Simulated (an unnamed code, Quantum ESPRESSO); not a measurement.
Below: the infrared spectrum of KMgF3, space group Pm-3m.

Computed with Quantum ESPRESSO 8.0 development, patched: DFT LDA, scalar-relativistic, plane waves, PseudoDojo norm-conserving pseudopotentials. Settings: cutoff 84 Ry, 6×6×6 k-mesh, fixed occupations, acoustic sum rule “simple”.

Degenerate modes summed, no LO-TO term. Lines of the infrared spectrum (strongest = 100):

| position (cm⁻¹) | lines merged | label | IR intensity, relative |
| --- | --- | --- | --- |
| 155 | 3 | T1u | 44 |
| 185 | 3 | T2u | 0.0 |
| 285 | 3 | T1u | 69 |
| 516 | 3 | T1u | 100 |

Q: Read off the main features.

5 atoms give 12 optical modes at Γ; symmetry groups them and decides which can show, and 3 distinct lines are stronger than 1 % of the strongest. The crystal has an inversion centre, so only odd (u) modes absorb infrared light. The strongest infrared line lies at 516 cm⁻¹ (T1u), followed by 285 (T1u) and 155 (T1u).

Wall times in the study that this comes from, which may hold more runs than are used here (LDA, KMgF3, 5 atoms, k-mesh 6×6×6, cutoff 84 Ry), on shared hosts:

| program | run | hardware | wall time |
| --- | --- | --- | --- |
| Quantum ESPRESSO's pw.x | SCF | 8 MPI ranks of Arm Neoverse V1 | 8.3 s |
| Quantum ESPRESSO's ph.x | phonons by linear response | 8 MPI ranks of Arm Neoverse V1 | 11 min |
| Quantum ESPRESSO's dynmat.x | zone-centre modes, IR and Raman | 1 thread of Arm Neoverse V1 | 0.46 s |

Each time is that of one step. Some steps read the files of earlier runs, which need not all be listed here.

[Hosts, paths, dates, database ids (printed as entryN), source tags and the programs' standing remarks are cut or masked in the printed files.]
